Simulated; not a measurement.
The crystal is Cs2SnBr6 (Fm-3m).

```cif
data_structure
_symmetry_space_group_name_H-M 'P 1'
_symmetry_Int_Tables_number 1
_cell_length_a 7.7685
_cell_length_b 7.7685
_cell_length_c 7.7685
_cell_angle_alpha 60.000
_cell_angle_beta 60.000
_cell_angle_gamma 60.000
_cell_volume 331.51
loop_
_atom_site_label
_atom_site_type_symbol
_atom_site_fract_x
_atom_site_fract_y
_atom_site_fract_z
_atom_site_occupancy
Cs1 Cs 0.75000 0.75000 0.75000 1
Cs2 Cs 0.25000 0.25000 0.25000 1
Sn3 Sn 0.00000 0.00000 0.00000 1
Br4 Br 0.23935 0.23935 0.76065 1
Br5 Br 0.76065 0.76065 0.23935 1
Br6 Br 0.76065 0.23935 0.23935 1
Br7 Br 0.23935 0.76065 0.23935 1
Br8 Br 0.23935 0.76065 0.76065 1
Br9 Br 0.76065 0.23935 0.76065 1
```

The cell and positions are those that the Materials Project relaxed with its own functionals (PBE, PBE+U or r2SCAN), kept fixed. Spin-orbit coupling is left out unless a run names it. PAW set soft_2, made with PBE.

Gaps computed with an electronic-structure code without a self-energy: LDA 1.24 eV, HSE06 2.51 eV and PBE0 3.23 eV. The mean ε∞ by LDA perturbation theory is 3.52.

Q: Estimate the G0W0@LDA gap with 2×2×2 mesh, 989 empty bands, screening to 120 eV, default PAW files.

About 3.13 eV: on its mesh the run moves the gap from 1.23 eV by +1.90 eV. Among the scalar-relativistic levels given, PBE0 is nearest (+0.10 eV). One-shot corrections scale roughly with one over ε∞, here 0.28. Bands and cutoff are finite, so the gap is not at the basis limit. The miss can reach some tenths of an eV and take either sign; the mesh is an error of its own. The 2×2×2 mesh is coarse for this cell (its supercell is 16 Å along the shortest edge). The RPA ε∞ on it, from the LDA start, is 3.84; such meshes misread the long-range screening, most where the gap is narrow. The many-body steps are scalar-relativistic: spin-orbit coupling is not in them.

Wall times in the study that this comes from, which may hold more runs than are used here (Cs2SnBr6, 9 atoms, cutoff 420 eV), all on 1 × NVIDIA H100 80GB HBM3 (shared by up to 6 runs) with 3 threads of AMD EPYC 7R13 (Zen 3), shared host:

| run | level | k-mesh | empty bands | screening cutoff | frequencies | wall time |
| --- | --- | --- | --- | --- | --- | --- |
| SCF and bands | LDA | 4×4×4 | – | – | – | 6.1 s |
| G0W0 | LDA | 2×2×2 | 989 | 120 eV | contour deformation | 11 s |
| SCF and bands | HSE06 | 2×2×2 | – | – | – | 17 s |
| dielectric response | LDA | 4×4×4 | – | – | – | 34 s |
| SCF and bands | PBE0 | 2×2×2 | – | – | – | 16 s |

[Paths, hosts, dates, memory and timing lines, banners, echoed tables and standing remarks are left out of the program output.]

[Logs are printed without paths, hosts, clocks, repeated set-up lines and the standing remarks that a program may print on its own settings, such as how far it seeks lower states.]

[Runs of the session that timed out or met a known fault of the program may be left out.]

[Cells called generated may have been cut or substituted from an entry of the Crystallography Open Database or the Materials Project.]

[Hosts, paths, dates, database ids (printed as entryN), source tags and the programs' standing remarks are cut or masked in the printed files.]
